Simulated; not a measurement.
## Magnetic state of EuZn2As2 from several starts: cost of one run

PBE with U = 3.6 eV on Eu f; plane-wave spin-polarised DFT, collinear, default PAW files, self-consistent single point. The cell holds 10 atoms.

The cell is doubled to 10 atoms to hold this order.

File input.yaml:

```yaml
crystal:
  lattice:
    - [4.2070070711, 0.0, 0.0]
    - [-4.207007071, 7.2867499948, 0.0]
    - [0.0, 0.0, 7.0875974526]
  atoms:
    - { symbol: Eu, position: [0.0, 0.0, 0.0], spin: 7.0 }
    - { symbol: Eu, position: [0.0, 0.5, 0.0], spin: -7.0 }
    - { symbol: Zn, position: [0.66666667, 0.166666665, 0.36750673] }
    - { symbol: Zn, position: [0.66666667, 0.666666665, 0.36750673] }
    - { symbol: Zn, position: [0.33333333, 0.333333335, 0.63249327] }
    - { symbol: Zn, position: [0.33333333, 0.833333335, 0.63249327] }
    - { symbol: As, position: [0.66666667, 0.166666665, 0.73305313] }
    - { symbol: As, position: [0.66666667, 0.666666665, 0.73305313] }
    - { symbol: As, position: [0.33333333, 0.333333335, 0.26694687] }
    - { symbol: As, position: [0.33333333, 0.833333335, 0.26694687] }
magnetization:
  spin_polarized: true
kpoints:
  mp_grid: { grid: [10, 5, 6] }
hamiltonian:
  xc: pbe
  hubbard:
    sites: [{ species: Eu, l: f, u_eff: 3.6 }]
    projectors: ortho-atomic
scf:
  occupations: { method: fermi_dirac, width: 0.15 }
  lower_state_search: "off"
checkpoint:
  write: ground.run
  compress: false
  write_wavefunctions: false
  write_every: 100000
```

The run is started by

```bash
$ dft run input.yaml --threads 4 --pin off --max-ram 8192MiB --backend cpu --events-out ev --progress --plain --runs-dir out
```

The cutoff in use is 420 eV. For reference, a run of the same kind (5 atoms, 72 k-points, 47 bands, 2,081 plane waves and two spins; 22 SCF cycles) took 27 s and 0.93 GiB on the same hardware.

What time and memory should one allow on 4 threads of Arm Neoverse V2, shared host?

A cutoff of 420 eV is a sphere of radius 10.5 Å⁻¹, so a cell of 217 Å³ holds about V·G³/6π² = 4,246 plane waves. Symmetry cuts the 10×5×6 mesh from 300 to 96 points. The run has 96 k-points, 94 bands, 4,205 plane waves and two spins. Taking the work of a cycle as k-points × spins × bands × plane waves, that is 5.4 times the reference, or 2.4 min at the reference's 22 cycles. The run needed 19 SCF cycles, which makes it about 2.1 min. One copy of the wavefunctions takes 1.1 GiB at 16 bytes a coefficient, against 0.21 GiB in the reference; grids, projectors and work arrays come on top. Measured: about 74 s, with a peak of 3 GiB. The run was quicker than this simple count says.

[Logs and program files are shortened in this print: banners, set-up blocks, solver, clock and traceback lines can be left out without a mark of their own.]

[Logs are printed without paths, hosts, clocks, repeated set-up lines and the standing remarks that a program may print on its own settings, such as how far it seeks lower states.]

[Hosts, paths, dates, database ids (printed as entryN), source tags and the programs' standing remarks are cut or masked in the printed files.]

[Where a cell is said to come from a database of computed structures, the database is the Materials Project.]
